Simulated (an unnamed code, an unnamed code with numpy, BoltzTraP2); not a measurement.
# Carriers in BAs, part 3 of 4

How do electrons and holes move in BAs? Find the band edges, their curvature and the transport coefficients against doping.

unnamed code; DFT LDA, scalar-relativistic, plane waves, PAW.

So far, gap (eV): step 8 (curvature at the band edges) 1.05.

## 9. Boltzmann transport at constant relaxation time

Boltzmann transport with one relaxation time: doping only moves the chemical potential, and τ drops out of the Seebeck and Hall coefficients.

This step: DFT LDA, scalar-relativistic, plane waves, PAW (unnamed code with numpy post-processing).

This step gave:

```
hole density-of-states mass at 300 K     : 0.645 m_e, all valleys
electron density-of-states mass at 300 K : 1.24 m_e, all valleys; rough where light
gap used                                 : 1.051 eV
```

Rigid bands, constant relaxation time; rows that the mesh does not resolve are left out; y agrees with x. Transport, by row, the first 40 of 48 rows:

```
T (K)  doping (cm^-3, + holes)  mu - E_VBM (eV)  S x (uV/K)  S z (uV/K)  sigma/tau x (1/(Ω m s))  sigma/tau z (1/(Ω m s))  kappa_e/tau x (W/(m K s))  kappa_e/tau z (W/(m K s))  S² sigma/tau x (W/(m K² s))  S² sigma/tau z (W/(m K² s))  R_H, B along z (cm³/C)  Lorenz number (1e-8 V²/K²)  conductivity mass (m_e)  minority/majority carriers  mean S with tau ~ 1/DOS (uV/K)
  300                 -1.00e21            1.288       -57.7       -55.2                  1.09e20                  2.59e19                    8.13e14                    1.92e14                      3.62e11                      7.89e10                -0.00167                        2.49                    0.348                    3.00e-24                           -10.8
  300                 -3.00e20            1.167       -91.8      -110.4                  3.49e19                  7.16e18                    2.39e14                    5.01e13                      2.94e11                      8.73e10                -0.00583                        2.29                    0.329                    1.10e-21                           -52.8
  300                 -1.00e20            1.101      -154.2      -165.8                  1.19e19                  2.18e18                    7.48e13                    1.59e13                      2.83e11                      5.99e10                 -0.0179                        2.12                    0.325                    4.10e-20                          -110.3
  300                 -3.00e19            1.054      -244.3      -248.3                  3.59e18                  6.56e17                    2.13e13                    4.52e12                      2.14e11                      4.05e10                 -0.0596                           2                    0.324                    8.40e-19                          -196.9
  300                 -1.00e19            1.021      -334.8      -336.5                  1.20e18                  2.20e17                    6.94e12                    1.47e12                      1.34e11                      2.49e10                  -0.178                        1.96                    0.324                    9.00e-18                            -286
  300                 -3.00e18           0.9886      -437.1      -437.9                  3.59e17                  6.64e16                    2.07e12                    4.38e11                      6.86e10                      1.27e10                  -0.593                        1.94                    0.323                    1.10e-16                          -387.7
  300                 -1.00e18           0.9597      -531.3      -531.9                  1.20e17                  2.21e16                    6.87e11                    1.46e11                      3.38e10                       6.26e9                   -1.78                        1.94                    0.323                    9.80e-16                          -481.8
  300                 -1.00e17              0.9      -729.6        -730                  1.20e16                  2.22e15                    6.86e10                    1.45e10                       6.37e9                       1.18e9                   -17.8                        1.94                    0.323                    9.90e-14                          -679.9
  300                  1.00e17           0.1258         634       628.1                  7.96e15                  5.24e15                    4.35e10                    2.84e10                       3.20e9                       2.07e9                    86.4                        1.82                    0.399                    9.90e-14                           589.1
  300                  1.00e18           0.0656         436       430.2                  7.96e16                  5.24e16                    4.36e11                    2.85e11                      1.51e10                       9.69e9                    8.63                        1.82                    0.399                    9.60e-16                           391.3
  300                  3.00e18           0.0358       342.3       336.7                  2.39e17                  1.57e17                    1.32e12                    8.61e11                      2.80e10                      1.78e10                    2.87                        1.84                    0.399                    1.00e-16                           298.2
  300                  1.00e19         -3.00e-4       242.1       237.2                  7.98e17                  5.18e17                    4.51e12                    2.93e12                      4.67e10                      2.92e10                   0.859                        1.88                      0.4                    7.50e-18                           199.5
  300                  3.00e19          -0.0422       157.4         154                  2.38e18                  1.52e18                    1.42e13                    9.16e12                      5.91e10                      3.61e10                   0.285                        1.99                    0.403                    5.00e-19                           118.4
  300                  1.00e20          -0.1159        84.5        84.4                  7.70e18                  4.81e18                    5.11e13                    3.24e13                      5.49e10                      3.43e10                   0.085                        2.22                    0.419                    8.60e-21                            54.5
  300                  3.00e20          -0.2409          44          46                  2.17e19                  1.38e19                    1.53e14                    9.84e13                      4.19e10                      2.94e10                  0.0276                        2.36                    0.443                    2.30e-23                            26.7
  300                  1.00e21          -0.4975          22        32.4                  6.19e19                  4.96e19                    4.50e14                    3.60e14                      2.98e10                      5.20e10                 0.00739                        2.42                    0.488                    3.30e-28                            10.4
  600                 -1.00e21             1.27      -107.3      -119.9                  1.07e20                  2.59e19                    1.46e15                    3.94e14                      1.23e12                      3.72e11                -0.00168                        2.31                    0.352                    8.00e-13                           -49.6
  600                 -3.00e20            1.142      -169.3      -187.1                  3.38e19                  7.45e18                    4.57e14                    1.07e14                      9.70e11                      2.61e11                -0.00576                        2.26                    0.337                    3.20e-11                          -105.1
  600                 -1.00e20             1.06      -247.1      -266.7                  1.15e19                  2.39e18                    1.49e14                    3.43e13                      7.02e11                      1.70e11                 -0.0175                        2.18                    0.333                    4.60e-10                          -182.4
  600                 -3.00e19           0.9882      -344.3      -363.4                  3.47e18                  7.06e17                    4.41e13                    1.02e13                      4.12e11                      9.32e10                 -0.0586                        2.14                    0.331                     6.20e-9                          -279.3
  600                 -1.00e19           0.9285      -437.1      -455.8                  1.16e18                  2.34e17                    1.46e13                    3.37e12                      2.22e11                      4.87e10                  -0.176                        2.13                    0.331                     5.90e-8                          -371.9
  600                 -3.00e18           0.8652      -540.2      -558.8                  3.48e17                  7.03e16                    4.38e12                    1.01e12                      1.02e11                      2.19e10                  -0.586                        2.13                    0.331                     6.70e-7                          -474.9
  600                 -1.00e18           0.8081      -634.6      -653.2                  1.16e17                  2.34e16                    1.46e12                    3.38e11                      4.67e10                       9.99e9                   -1.76                        2.13                    0.331                     6.10e-6                          -569.3
  600                 -1.00e17            0.689        -832      -848.7                  1.16e16                  2.35e15                    1.60e11                    4.26e10                       8.04e9                       1.69e9                   -17.5                        2.36                    0.331                     6.10e-4                          -764.3
  600                  1.00e17            0.306       721.4       721.8                  7.76e15                  4.95e15                    1.06e11                    6.13e10                       4.04e9                       2.58e9                    84.9                        2.22                    0.413                     6.10e-4                           673.8
  600                  1.00e18           0.1866       525.2       524.3                  7.74e16                  4.94e16                    8.54e11                    5.71e11                      2.14e10                      1.36e10                    8.52                        1.86                    0.414                     6.00e-6                           476.2
  600                  3.00e18           0.1288         431       430.1                  2.32e17                  1.48e17                    2.56e12                    1.72e12                      4.31e10                      2.74e10                    2.84                        1.86                    0.414                     6.60e-7                           382.1
  600                  1.00e19           0.0632       328.8       328.2                  7.72e17                  4.92e17                    8.60e12                    5.76e12                      8.35e10                      5.30e10                   0.851                        1.88                    0.415                     5.50e-8                           280.5
  600                  3.00e19           -0.003       238.3       238.7                  2.30e18                  1.46e18                    2.63e13                    1.76e13                      1.31e11                      8.33e10                   0.283                        1.92                    0.418                     5.10e-9                           191.8
  600                  1.00e20          -0.0965       148.5       151.3                  7.50e18                  4.75e18                    9.08e13                    6.11e13                      1.66e11                      1.09e11                  0.0843                        2.05                    0.428                    2.50e-10                           107.4
  600                  3.00e20          -0.2313        84.6        91.8                  2.14e19                  1.39e19                    2.81e14                    1.97e14                      1.53e11                      1.17e11                  0.0273                        2.23                    0.448                    6.20e-12                              52
  600                  1.00e21          -0.4907          44        60.8                  6.14e19                  4.98e19                    8.80e14                    7.20e14                      1.19e11                      1.84e11                 0.00743                         2.4                     0.49                    1.20e-14                            19.2
  900                 -1.00e21            1.245      -146.3        -170                  1.05e20                  2.68e19                    1.96e15                    5.83e14                      2.24e12                      7.75e11                -0.00171                        2.12                    0.358                     7.50e-9                           -87.1
  900                 -3.00e20              1.1      -225.7      -250.1                  3.27e19                  7.72e18                    6.21e14                    1.70e14                      1.67e12                      4.83e11                -0.00575                        2.14                    0.347                     1.60e-7                          -153.7
  900                 -1.00e20           0.9969      -310.8      -336.1                  1.11e19                  2.52e18                    2.09e14                    5.60e13                      1.07e12                      2.85e11                 -0.0173                        2.14                    0.343                     1.80e-6                          -236.6
  900                 -3.00e19           0.8968      -410.9      -436.3                  3.34e18                  7.51e17                    6.29e13                    1.68e13                      5.63e11                      1.43e11                 -0.0579                        2.13                    0.342                     2.20e-5                          -335.9
  900                 -1.00e19           0.8096      -504.2      -529.3                  1.11e18                  2.50e17                    2.13e13                    5.80e12                      2.83e11                      7.00e10                  -0.174                        2.17                    0.341                     2.10e-4                          -428.5
  900                 -3.00e18           0.7157      -605.2      -625.9                  3.36e17                  7.53e16                    7.51e12                    2.48e12                      1.23e11                      2.95e10                  -0.574                         2.6                    0.341                      0.0023                          -522.6
  900                 -1.00e18           0.6317      -679.3        -665                  1.15e17                  2.64e16                    5.69e12                    2.89e12                      5.32e10                      1.17e10                   -1.59                        6.17                    0.336                        0.02                          -543.9
  900                 -1.00e17           0.5063      -430.5       -50.8                  3.03e16                  1.00e16                    1.40e13                    6.31e12                       5.61e9                     25800000                   0.479                        54.1                        -                        0.51                           120.6
```

Mean of the diagonal. Seebeck coefficient against p-type doping:

```
p-type doping (cm^-3)  300 K (μV/K)  600 K (μV/K)  900 K (μV/K)
               1.0e17           632           722           141
               1.0e18           434           525           543
               3.0e18           340           431           483
               1.0e19           240           329           384
               3.0e19           156           238           292
               1.0e20          84.5           149           198
               3.0e20          44.7            87           125
               1.0e21          25.4          49.6            73
```

The density of states by energy, zero at the valence-band maximum; read off at these points:

```
energy (eV)  density of states (states/eV/cell)
      -1.40                               0.655
      -1.20                               0.483
      -1.00                               0.435
      -0.80                                0.38
      -0.60                               0.236
      -0.40                               0.152
      -0.20                               0.087
       0.00                               0.006
       0.20                                   0
       0.40                                   0
       0.60                                   0
       0.80                                   0
       1.00                                   0
       1.20                               0.248
       1.40                               0.668
       1.60                               0.789
       1.80                                1.12
       2.00                                1.22
       2.04                                 1.3
       2.20                                1.33
       2.40                                1.66
```

The hot, lightly doped rows show conduction by both carriers. Its onset is set by the gap, which a semilocal level does not get right.

Settings: bands on 21×21×10 points, 1829 star functions (5 a point), sums on 120×120×63; no shift of the gap.

The thermal density-of-states mass of electrons, 1.2 mₑ, agrees with 1.2 mₑ from the curvature and the valley count.

Wall times in the study that this comes from, which may hold more runs than are used here (unnamed code, LDA, BAs, 4 atoms, cutoff 420 eV), all on 2 threads of Intel Xeon 6975P-C (Granite Rapids), shared host:

| run | k-mesh | dense mesh | runs | wall time |
| --- | --- | --- | --- | --- |
| SCF | 6×6×4 | – | 1 | 0.84 s |
| cell relaxation | 9×9×6 | – | 2 | 7.8 to 14 s each |
| SCF, dense-mesh levels and bands, from a saved state | 9×9×6 | 21×21×10 | 1 | 10 s |
| SCF and states at listed k-points, from a saved state | 9×9×6 | – | 3 | 2.4 to 5.5 s each |

(Part 3 of 4 ends here.)

[Launcher and loader lines and one remark on files are left out of these logs.]

[Logs are printed without paths, hosts, clocks, repeated set-up lines and the standing remarks that a program may print on its own settings, such as how far it seeks lower states.]

[Hosts, paths, dates, database ids (printed as entryN), source tags and the programs' standing remarks are cut or masked in the printed files.]
